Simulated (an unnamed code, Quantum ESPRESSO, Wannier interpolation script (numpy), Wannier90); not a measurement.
**HfPd: intrinsic spin Hall effect**

How well does HfPd turn a charge current into a spin current?

Program: the unnamed code. Level of theory: PBE, plane waves, spinors with spin–orbit coupling; Wannier interpolation. Results are calculated unless marked as measured.

## Step 1: Starting point

The structure is cubic, space group Pm-3m (No. 221). Conventional cell: a = 3.306 Å, b = 3.306 Å, c = 3.306 Å, α = 90.00°, β = 90.00°, γ = 90.00°. Nearest to Hf lie 8 Pd at 2.86 Å. Nearest to Pd lie 8 Hf at 2.86 Å. Farther neighbours are not listed.

The cell is taken from the Materials Project. The cell comes from a database of computed structures and need not be a phase that has been made.

## Step 2: The state with spin–orbit coupling

Without spin–orbit coupling the spin Hall conductivity of a non-magnetic crystal vanishes, so the run uses two-component states. It also sets the energy scale for the windows of the Wannier step. A path through the zone is solved too, as a test for the model.

File input.yaml:

```yaml
crystal:
  lattice:
    - [3.30558441, 0.0, 0.0]
    - [0.0, 3.30558441, 0.0]
    - [0.0, 0.0, 3.30558441]
  atoms:
    - { symbol: Hf, position: [0.0, 0.0, 0.0] }
    - { symbol: Pd, position: [0.5, 0.5, 0.5] }
kpoints:
  mp_grid: { grid: [6, 6, 6] }
  band_path:
    path:
      - [0.0, 0.0, 0.0]
      - [0.0, 0.5, 0.0]
      - [0.5, 0.5, 0.0]
      - [0.0, 0.0, 0.0]
      - [0.5, 0.5, 0.5]
      - [0.0, 0.5, 0.0]
    npoints: 15
scf:
  occupations: { method: fermi_dirac, width: 0.05 }
  n_extra_bands: 24
  max_iter: 120
  lower_state_search: "off"
hamiltonian:
  xc: pbe
  pseudopotentials: { kind: paw_fr, paw: { folder: soft_1 } }
magnetization:
  noncollinear: true
  spin_orbit: true
output:
  write_bands: true
  eigenvalues: true
checkpoint:
  write: ck
```

Launch:

```sh
dft run input.yaml --threads 4 --pin off --max-ram 9216MiB --backend cpu --events-out ev --progress --plain --runs-dir out
```

Numbers of over 12 decimals in the logs are rounded to 6 here.

Output:

```text
scf.n_extra_bands = 24 over 44 filled bands (N_el = 44.0): the run solves 68 bands
Engine: dft, x86_64-unknown-linux-gnu
Pseudopotentials: kind: paw_fr
Pseudopotential: Hf, paw, valence charge 26, recommended cutoff 420 eV (normal), soft_1/Hf.paw
Pseudopotential: Pd, paw, valence charge 18, recommended cutoff 420 eV (normal), soft_1/Pd.paw
Functional definition: PBE
  parameter kappa = 0.804
  parameter beta = 0.066725
  exchange = pbe_x(kappa = kappa, mu = beta*pi^2/3)
  correlation = pbe_c(beta = beta)
non-collinear run that drives no moment, with spin-orbit: no starting moment large enough to seed its density (crystal.atoms[].spin), no starting occupations that ask for one, no magnetisation constraint and no magnetic field, so the semilocal B_xc is pinned to zero
Crystal: 2 atoms, lattice volume = 36.120 Å³
Basis set: ecut = 420 eV, 739 PW (Γ)
Bands: 68, of which v1, the nominal top of the filled ones, is band 44 counted from 1 (43 counted from 0)
Symmetry: 48 space group operations + 48 with time reversal
Magnetic group: BNS 221.93 (UNI 1595), of the structure as read, at distance tolerance 3.3e-5 Å
k-points: 20 of 216
Projection manifold: j_resolved (fully-relativistic pseudo-atomic orbitals)
Non-local potential: Hf, projectors of the file, resolved by j, l = 0: 3, l = 1: 4, l = 2: 4, l = 3: 6
Non-local potential: Pd, projectors of the file, resolved by j, l = 0: 2, l = 1: 4, l = 2: 4, l = 3: 2
PAW form: soft (Blöchl's): semilocal exchange-correlation on the pseudo side does not see the compensation charge
PAW one-centre angular grid: Hf, 590 points (default); XC on 96 Gauss nodes
PAW one-centre angular grid: Pd, 590 points (default); XC on 96 Gauss nodes
Initial density: superposition of atomic densities (chi_scale 0.1, normalization cell, long waves kept (reshape's long-wave potential 0.00 eV rms))
Initial wavefunctions: pseudopotential atomic-orbital guess
Functional: x = pbe(κ = 0.804, μ = 0.219515), c = pbe(β = 0.066725)
SCF iter   1: F=—  HF=-22736.294192 eV  |F-HF|=—  |Δ(HF+E_count)|=         —  Δρ=5.49e-1  dr2=1.93e2  dr2_m=0.00e0 (ungated)  ethr=3.10e-3  |M|=0.00e0 ∫|m|=0.00e0 μB  |m|>n=0.0e0 m-floor=0.0e0 τ_xc=0.0e0  β_m=0.30  ⟨swp⟩=6.2  Hψ=3005  notcnv=0  defer=102
preconditioner: auto → Kerker (q_TF=auto, 2.820 Å⁻¹)  [metal: Δε(μ)=0.040 eV  Ē_g=21.598 eV  σ=0.050 eV  W_gap=0.19  n_scr=18 (ndim 8)  ℏωp=35.0 eV  f_vac=0.000  D(μ)=4.46/eV (n_scr^D=80)]
spin=Noncollinear: Kerker preconditioning applied to the charge; magnetization (m_x, m_y, m_z) channels mix plain (no charge-response kernel on spin).
SCF iter   2: F=—  HF=-22716.977573 eV  |F-HF|=—  |Δ(HF+E_count)|=    1.93e1  Δρ=5.93e-2  dr2=7.38e-1  dr2_m=0.00e0 (ungated)  ethr=3.10e-3  |M|=0.00e0 ∫|m|=0.00e0 μB  |m|>n=0.0e0 m-floor=0.0e0 τ_xc=0.0e0  β_m=0.30  ⟨swp⟩=4.0  Hψ=1571  notcnv=0  defer=250
SCF iter   3: F=—  HF=-22716.863566 eV  |F-HF|=—  |Δ(HF+E_count)|=   1.14e-1  Δρ=4.52e-2  dr2=3.26e-1  dr2_m=0.00e0 (ungated)  ethr=1.68e-3  |M|=0.00e0 ∫|m|=0.00e0 μB  |m|>n=0.0e0 m-floor=0.0e0 τ_xc=0.0e0  β_m=0.46  ⟨swp⟩=2.0  Hψ=945  notcnv=0  defer=268
SCF iter   4: F=—  HF=-22716.962402 eV  |F-HF|=—  |Δ(HF+E_count)|=   9.88e-2  Δρ=1.80e-2  dr2=5.09e-2  dr2_m=0.00e0 (ungated)  ethr=7.42e-4  |M|=0.00e0 ∫|m|=0.00e0 μB  |m|>n=0.0e0 m-floor=0.0e0 τ_xc=0.0e0  β_m=0.56  ⟨swp⟩=2.1  Hψ=1122  notcnv=0  defer=288
SCF iter   5: F=—  HF=-22716.996960 eV  |F-HF|=—  |Δ(HF+E_count)|=   3.46e-2  Δρ=5.95e-3  dr2=1.74e-2  dr2_m=0.00e0 (ungated)  ethr=1.16e-4  |M|=0.00e0 ∫|m|=0.00e0 μB  |m|>n=0.0e0 m-floor=0.0e0 τ_xc=0.0e0  β_m=0.78  ⟨swp⟩=2.1  Hψ=1208  notcnv=0  defer=294
SCF iter   6: F=—  HF=-22716.993203 eV  |F-HF|=—  |Δ(HF+E_count)|=   3.76e-3  Δρ=9.88e-4  dr2=4.16e-4  dr2_m=0.00e0 (ungated)  ethr=3.95e-5  |M|=0.00e0 ∫|m|=0.00e0 μB  |m|>n=0.0e0 m-floor=0.0e0 τ_xc=0.0e0  β_m=0.89  ⟨swp⟩=2.0  Hψ=714  notcnv=0  defer=294
SCF iter   7: F=—  HF=-22716.993362 eV  |F-HF|=—  |Δ(HF+E_count)|=   1.59e-4  Δρ=3.76e-4  dr2=5.60e-5  dr2_m=0.00e0 (ungated)  ethr=9.45e-7  |M|=0.00e0 ∫|m|=0.00e0 μB  |m|>n=0.0e0 m-floor=0.0e0 τ_xc=0.0e0  β_m=0.95  ⟨swp⟩=2.5  Hψ=1040  notcnv=0  defer=294
SCF iter   8: F=—  HF=-22716.993368 eV  |F-HF|=—  |Δ(HF+E_count)|=   6.00e-6  Δρ=1.09e-4  dr2=7.21e-6  dr2_m=0.00e0 (ungated)  ethr=1.27e-7  |M|=0.00e0 ∫|m|=0.00e0 μB  |m|>n=0.0e0 m-floor=0.0e0 τ_xc=0.0e0  β_m=0.97  ⟨swp⟩=2.2  Hψ=961  notcnv=0  defer=294
SCF iter   9: F=—  HF=-22716.993367 eV  |F-HF|=—  |Δ(HF+E_count)|=   2.94e-7  Δρ=2.51e-5  dr2=2.92e-7  dr2_m=0.00e0 (ungated)  ethr=1.64e-8  |M|=0.00e0 ∫|m|=0.00e0 μB  |m|>n=0.0e0 m-floor=0.0e0 τ_xc=0.0e0  β_m=0.99  ⟨swp⟩=1.9  Hψ=678  notcnv=0  defer=294
SCF iter  10: F=-22716.993367 eV  HF=-22716.993367 eV  |F-HF|=1.30e-8  |Δ(HF+E_count)|=   3.86e-8  Δρ=7.74e-6  dr2=2.18e-8  dr2_m=0.00e0 (ungated)  ethr=2.27e-10  |M|=0.00e0 ∫|m|=0.00e0 μB  |m|>n=0.0e0 m-floor=0.0e0 τ_xc=0.0e0  ⟨swp⟩=12.5  Hψ=3761  notcnv=0
SCF 1 converged in 10 iterations: F = -22716.993367 eV  dr2 = 2.18e-8
  greatest PAW one-centre occupation: 0.999 electrons in one spin orbital (limit 2), on the Pd atom at site 1 (counted from 0), in its partial waves of l = 0
NSCF: frozen V_eff on 76 k-points
SCF converged after 10 iterations
Magnetization: |M| = 0.0000 μB,  M = (+0.0000, +0.0000, +0.0000) μB
Absolute magnetization: 0.0000 μB (∫|m|)
  site 0: m = (+0.0000, +0.0000, +0.0000) μB, |m| = 0.0000 μB  (R = 1.18 Å)
  site 1: m = (+0.0000, +0.0000, +0.0000) μB, |m| = 0.0000 μB  (R = 1.18 Å)
Free energy (F): -22716.993367 eV
Harris-Foulkes:  -22716.993367 eV  (|F-HF|=1.30e-8)
Internal energy: -22716.966192 eV  (E = F + TS)
E sigma→0 (E₀):  -22716.979780 eV
Entropy (-TS):   -0.027176 eV (-13.588 meV/atom)
Fermi energy:    19.997793 eV
--- Per-component energies (eV) ---
  E_band       = -133.368048
  E_kinetic    = 854.881050
  E_local      = -8009.714357  (includes V_loc(G=0)·N_el)
  E_nonlocal   = 433.913571
  E_hartree    = 3756.583820
  E_xc         = -405.068727
  E_vxc        = -430.052360  (∫ρ·V_xc dr)
  E_paw        = -11532.812718  (= ΣΔE_a)
  E_vpaw       = -495.556060  (= ΣTr[D̂ρ^β])
  E_aug_tail   = 0.000255  (compensation charges beyond the density's cutoff)
  E_ewald      = -7814.749086
  E_smearing   = -0.027176  (= −TS)
  E_closure    = 0.000000  (closes the sum)
  Σ components = -22716.993367   (vs F -22716.993367, Δ=0.00e0)
--- Band table (eV; the first three rows and the last of 20) ---
  k-point 0: bands = [... 40 lower, 16.8583, 16.8583, 20.7354, 20.7354, 20.7354, 20.7354, 24.3460, 24.3460, ... 20 higher]
  k-point 1: bands = [... 40 lower, 16.8719, 16.8719, 20.3661, 20.3661, 20.7956, 20.7956, 22.8984, 22.8984, ... 20 higher]
  k-point 2: bands = [... 40 lower, 16.9910, 16.9910, 19.5434, 19.5434, 20.0451, 20.0451, 21.4603, 21.4603, ... 20 higher]
  k-point 19: bands = [... 40 lower, 17.7896, 17.7896, 17.8558, 17.8558, 17.8558, 17.8558, 24.8348, 24.8348, ... 20 higher]
```

It took 7.8 s on 4 threads of AMD EPYC 7B13 (Zen 3), shared host; peak memory 0.61 GiB; 28 s of CPU time.

Read from the output:

```yaml
fermi_energy: 20.00 eV
```

The run, held to time reversal, converged; its Fermi energy lies at 20.00 eV on this program's zero.

## Step 3: Overlaps and projections

The dense sums are done on a tight-binding model made from this coarse mesh. The frozen window covers the Fermi energy, where the model has to be best; the outer window reaches high to give the trial orbitals states to project on.

Trial orbitals: Hf 6s, Hf 6p, Hf 5d, Pd 5s, Pd 5p and Pd 4d (36 spinor functions). The windows are counted from the Fermi energy of the run before: outer to 36.1 eV above it, frozen to 3.0 eV.

input.yaml, the sections that differ from step 2:

```yaml
kpoints:
  mp_grid: { grid: [6, 6, 6] }
checkpoint:
  read: ck
output:
  wannier:
    kmesh: [4, 4, 4]
    projections:
      - { species: Hf, l: s, shell: 6 }
      - { species: Hf, l: p, shell: 6 }
      - { species: Hf, l: d, shell: 5 }
      - { species: Pd, l: s, shell: 5 }
      - { species: Pd, l: p, shell: 5 }
      - { species: Pd, l: d, shell: 4 }
    seedname: w
    disentanglement:
      window: [11.8, 56.14]
      frozen_window: [11.8, 23.0]
      conv_tol: 1.0e-07
      mix: 1.0
    minimise: true
    stability_check: false
    conv_tol: 1.0e-05
    max_iter: 1500
    write_tb: true
# crystal, scf, hamiltonian, magnetization: as in step 2
```

Output:

```text
Hf: the file doesn't list 6p, so it is added from the neutral free atom; the dataset's partial waves leave at most 7.4e-4 of an orbital's norm unspanned inside its sphere
Pd: the file doesn't list 5s, so it is added from the neutral free atom; the dataset's partial waves leave at most 4.1e-3 of an orbital's norm unspanned inside its sphere
Pd: the file doesn't list 5p, so it is added from the neutral free atom; the dataset's partial waves leave at most 1.6e-2 of an orbital's norm unspanned inside its sphere
[...]
Crystal: 2 atoms, lattice volume = 36.120 Å³
Basis set: ecut = 420 eV, 739 PW (Γ)
Bands: 68, of which v1, the nominal top of the filled ones, is band 44 counted from 1 (43 counted from 0)
Symmetry: 48 space group operations + 48 with time reversal
[...]
k-points: 20 of 216
Projection manifold: j_resolved (fully-relativistic pseudo-atomic orbitals)
[...]
Stability of the state it starts from, as read at its close in the noncollinear treatment: not read negative (Ritz values of 1 − χ₀K, real part plus size of imaginary part, from 0.86 to 1.0, by its mixing steps under the symmetry group of the SCF that read it)
[...]
iter 1 solved again at ethr=3.64e-8 eV; its pass at ethr=3.10e-3 eV (dr2=1.60e-5 eV) is discarded
[...]
SCF iter   2: F=-22716.993367 eV  HF=-22716.993367 eV  |F-HF|=2.55e-10  |Δ(HF+E_count)|=   1.61e-7  Δρ=4.39e-6  dr2=4.62e-9  dr2_m=0.00e0 (ungated)  ethr=5.05e-11  |M|=0.00e0 ∫|m|=0.00e0 μB  |m|>n=0.0e0 m-floor=0.0e0 τ_xc=0.0e0  ⟨swp⟩=9.2  Hψ=2937  notcnv=0
SCF 1 converged in 2 iterations: F = -22716.993367 eV  dr2 = 4.62e-9
[...]
NSCF: frozen V_eff on 12 k-points
WARN: eigensolver did not converge (k=10): 2 band(s) unlocked after 20 sweeps at ethr=3.04e-12 eV (storage-precision floor; scheduled 1.00e-12 eV) (lowest unlocked band 66, counted from 0; max residual 7.59e-5 eV among the unlocked bands, 7.59e-5 eV over every band; other slots of this pass that fall short are told together in one closing line; warning suppressed until the next SCF loop or pass starts)
WARN: eigensolver did not converge in 2 slots of this pass, the one above among them; of largest residual over every band (k=11): 2 band(s) unlocked (lowest unlocked band 66, counted from 0; max residual 5.49e-3 eV among the unlocked bands, 5.49e-3 eV over every band); of lowest unlocked band (k=10): band 66
the Wannier pass solved 12 of the 64 points of its mesh, and has the states at the others by symmetry: states obtained by the crystal's operations at points that were solved too leave a residual of 4.06e-13 eV (read by the count's bands and the next), within 5.56e-6 eV
[...]
SCF converged after 2 iterations
Magnetization: |M| = 0.0000 μB,  M = (+0.0000, +0.0000, +0.0000) μB
Absolute magnetization: 0.0000 μB (∫|m|)
  site 0: m = (+0.0000, +0.0000, +0.0000) μB, |m| = 0.0000 μB  (R = 1.18 Å)
  site 1: m = (+0.0000, +0.0000, +0.0000) μB, |m| = 0.0000 μB  (R = 1.18 Å)
Free energy (F): -22716.993367 eV
[...]
Internal energy: -22716.966191 eV  (E = F + TS)
E sigma→0 (E₀):  -22716.979779 eV
Entropy (-TS):   -0.027176 eV (-13.588 meV/atom)
Fermi energy:    19.997806 eV
[...]
--- Band table (eV; the first three rows and the last of 20) ---
  k-point 0: bands = [... 40 lower, 16.8583, 16.8583, 20.7355, 20.7355, 20.7355, 20.7355, 24.3460, 24.3460, ... 20 higher]
  k-point 1: bands = [... 40 lower, 16.8719, 16.8719, 20.3661, 20.3661, 20.7956, 20.7956, 22.8984, 22.8984, ... 20 higher]
  k-point 2: bands = [... 40 lower, 16.9910, 16.9910, 19.5434, 19.5434, 20.0451, 20.0451, 21.4603, 21.4603, ... 20 higher]
  k-point 19: bands = [... 40 lower, 17.7896, 17.7896, 17.8558, 17.8558, 17.8558, 17.8558, 24.8348, 24.8348, ... 20 higher]
Wannier search: line search 1 of at most 1500: gauge-dependent spread (as the search counts it) 23.0404705 Å², largest recent change 7.4e0 Å² against conv_tol 1.0e-5 Å², 0 stops escaped
[...]
WARN: <dir> 4874 periodic images of 4106 elements of H(R) lie 4.88e-4 to 1.95e-3 Å beyond their element's nearest image, near the 9.77e-4 Å window within which an element is shared among its images; whether they share it moves the interpolated H(k) by 7.9e-2 eV (Frobenius norm, root mean square over the Brillouin zone); at the model's own mesh points H(k) does not change
```

It took 18 s on 4 threads; peak memory 0.83 GiB; 53 s of CPU time.

Numbers from this step:

```yaml
gauge_invariant_spread: 32.52 Å²
total_spread: 39.30 Å²
line_searches_of_the_spread: 168
subspace_iterations: 50
```

The run warns that some states missed the solver's threshold; the test on the path below shows whether that reached the model.

## Step 4: Interpolation on dense meshes

The spin Berry curvature peaks sharply where spin–orbit coupling splits states near the Fermi energy, so the sum is repeated on finer meshes, and a temperature smooths the occupation step.

A script picks the subspace from the projections, lowers the spread by a short descent, and takes spin and orbital operators from the orthonormalised projections. Pairs of states closer than 0.02 eV are damped in the spin and orbital sums (the key broadening serves the optics alone). Meshes are rounded to multiples of the Wannier mesh, and the results are averaged over the point group, which imposes its zeros and equalities. The tops of the windows are set anew from the energies on the Wannier mesh. The key l_leaves_out drops the listed p shells from the orbital operator. 

File berry.in:

```
seed = w
model = projections
fermi_energy = 19.99779
temperature = 300
threads = 4
electrons = 14
meshes = 28 28 28  64 64 64  96 96 96
reduce_mesh = true
outer_window = 11.8 54.61
frozen_window = 11.8 23.00
subspace_iterations = 15
spread_steps = 150
start = atomic
l_leaves_out = 2 5  # p shells of the metals
broadening = 0.2
bands_file = bands.tsv
path = 0 0 0  0 0.5 0  0.5 0.5 0  0 0 0  0.5 0.5 0.5  0 0.5 0
check_window = 1.5
```

Launch:

```sh
python berry.py berry.in
```

Output:

```text
Wannier interpolation of Berry-phase quantities

 bands 102, functions 36, k-points 64 (4 4 4), neighbours 6
 states in the outer window: 60 to 70; frozen: 16 to 22
 subspace: Omega_I = 33.4547 A^2 after 15 iterations; least singular value of the projections 4.11e-02; spread descent 41 steps; share on the trial orbitals 0.9885
 total spread 54.1795 A^2
   n      centre (A)                     spread (A^2)
   1    0.0000    0.0000    0.0000     1.7898
   2    0.0000    0.0000    0.0000     1.7898
   3    0.0000    0.0000    0.0000     2.4400
   4    0.0000    0.0000    0.0000     2.4400
   5    0.0000    0.0000    0.0000     2.4402
   6    0.0000    0.0000    0.0000     2.4402
[...]
sums are averaged over 96 operations of the point group (48 with time reversal)
 Fermi level of the model for 14 electrons at 300 K: 20.0176 eV (+20 meV from the typed one)

 bands on the path within 1.5 eV of the Fermi level: miss against the run's own, r.m.s. 29.5 meV, largest 117 meV (776 levels)
 model ready after 10 s

 anomalous Hall conductivity at the Fermi level (S/cm)
   mesh            T = 0: yz          zx          xy    |  T: yz          zx          xy       seconds   points summed
   28   28   28          0.0         0.0         0.0  |         0.0         0.0         0.0      12.4     21952
   64   64   64          0.0         0.0         0.0  |         0.0         0.0         0.0       6.2     10560
   96   96   96          0.0         0.0         0.0  |         0.0         0.0         0.0      16.4     29120
 mesh 28 28 28: spin Hall z:xy x:yz y:zx     342.1     342.1     342.1; orbital    2886.7    2886.7    2886.7; Nernst   0.000   0.000   0.000
 mesh 64 64 64: spin Hall z:xy x:yz y:zx     339.2     339.2     339.2; orbital    2882.8    2882.8    2882.8; Nernst   0.000   0.000   0.000
 mesh 96 96 96: spin Hall z:xy x:yz y:zx     341.3     341.3     341.3; orbital    2880.4    2880.4    2880.4; Nernst   0.000   0.000   0.000
 largest part removed by the averaging on the shifted mesh 28 28 28 (noise of model and mesh): ahc 0, shc 16, ohc 55

 at the Fermi level, T = 300 K: states below 14.000, density of states 1.773 /eV a cell
[...]
plasma energies xx yy zz (eV):    6.157    6.157    6.157
[...]
spin Hall conductivity ((hbar/e) S/cm); rows current, columns field
   x         0.0        0.0        0.0
             0.0        0.0      341.3
             0.0     -341.3        0.0
   y         0.0        0.0     -341.3
             0.0        0.0        0.0
           341.3        0.0        0.0
   z         0.0      341.3        0.0
          -341.3        0.0        0.0
             0.0        0.0        0.0
 orbital (atom-centred) Hall conductivity ((hbar/e) S/cm); rows current, columns field
   x         0.0        0.0        0.0
             0.0        0.0     2880.4
             0.0    -2880.4        0.0
   y         0.0        0.0    -2880.4
             0.0        0.0        0.0
          2880.4        0.0        0.0
   z         0.0     2880.4        0.0
         -2880.4        0.0        0.0
             0.0        0.0        0.0
[...]
done after 45 s
```

Run time: 45 s. Hardware: 4 threads; peak memory 0.36 GiB; 2.6 min of CPU time.

The model follows the run's bands within 1.5 eV of the Fermi energy to 29 meV r.m.s. and 117 meV at worst, inside the 50 and 400 meV that were set as limits.

Wannier model against the run's bands. Electronic bands along the path, in eV, zero at the Fermi level of the self-consistent run; # counts the bands kept:

```csv
point,#11,#12,#13,#14,#15,#16,#17,#18
Γ,-3.14,-3.14,0.74,0.74,0.74,0.74,4.38,4.38
0.47 of the way,-3.09,-3.09,0.06,0.06,0.68,0.68,2.24,2.24
X,-2.92,-2.92,-1.02,-1.02,-0.94,-0.94,0.94,0.94
0.47 of the way,-2.25,-2.25,-1.35,-1.35,0.29,0.29,1.31,1.31
M,-1.17,-1.17,0.11,0.11,0.66,0.66,1.31,1.31
0.47 of the way,-3.19,-3.19,0.11,0.11,0.70,0.70,0.82,0.82
Γ,-3.14,-3.14,0.74,0.74,0.74,0.74,4.38,4.38
0.47 of the way,-3.59,-3.59,0.67,0.67,0.69,0.69,1.74,1.74
R,-2.21,-2.21,-2.14,-2.14,-2.14,-2.14,4.84,4.84
0.53 of the way,-1.98,-1.98,-1.44,-1.44,0.32,0.32,1.37,1.37
X,-2.92,-2.92,-1.02,-1.02,-0.94,-0.94,0.94,0.94
```

The same for DFT:

```csv
point,#11,#12,#13,#14,#15,#16,#17,#18
Γ,-3.14,-3.14,0.74,0.74,0.74,0.74,4.35,4.35
X,-2.92,-2.92,-1.02,-1.02,-0.94,-0.94,0.94,0.94
M,-1.17,-1.17,0.11,0.11,0.66,0.66,1.31,1.31
Γ,-3.14,-3.14,0.74,0.74,0.74,0.74,4.35,4.35
R,-2.21,-2.21,-2.14,-2.14,-2.14,-2.14,4.84,4.84
X,-2.92,-2.92,-1.02,-1.02,-0.94,-0.94,0.94,0.94
```

On the meshes from coarse to fine the spin Hall component z:xy at 300 K reads 342, 339 and 341 (hbar/e) S/cm. The last step changes it by under 1 %, so at the Fermi energy the sum has settled for this model.

T = 300 K, mesh [96, 96, 96]. Table of spin Hall conductivity, z:xy = x:yz = y:zx by shift of the Fermi energy, zero at the neutral filling:

```csv
shift of the Fermi energy (eV),"spin Hall conductivity, z:xy = x:yz = y:zx ((hbar/e) S/cm)"
-1.50,973
-1.35,704
-1.20,427
-1.05,301
-0.95,269
-0.80,275
-0.65,323
-0.50,379
-0.35,404
-0.20,403
-0.05,364
0.00,341
0.05,314
0.20,210
0.35,82.9
0.50,-122
0.65,-460
0.80,-591
0.95,-567
1.05,-463
1.20,-456
1.35,-628
1.50,-805
```

[end of part 1 of 2]

[Logs and program files are shortened in this print: banners, set-up blocks, solver, clock and traceback lines can be left out without a mark of their own.]

[Logs are printed without paths, hosts, clocks, repeated set-up lines and the standing remarks that a program may print on its own settings, such as how far it seeks lower states.]

[Hosts, paths, dates, database ids (printed as entryN), source tags and the programs' standing remarks are cut or masked in the printed files.]

[Where a cell is said to come from a database of computed structures, the database is the Materials Project.]

[Lattice constants of own cells that a recipe calls measured were typed without a cited source.]

[This study's Quantum ESPRESSO runs used version 7.5.]
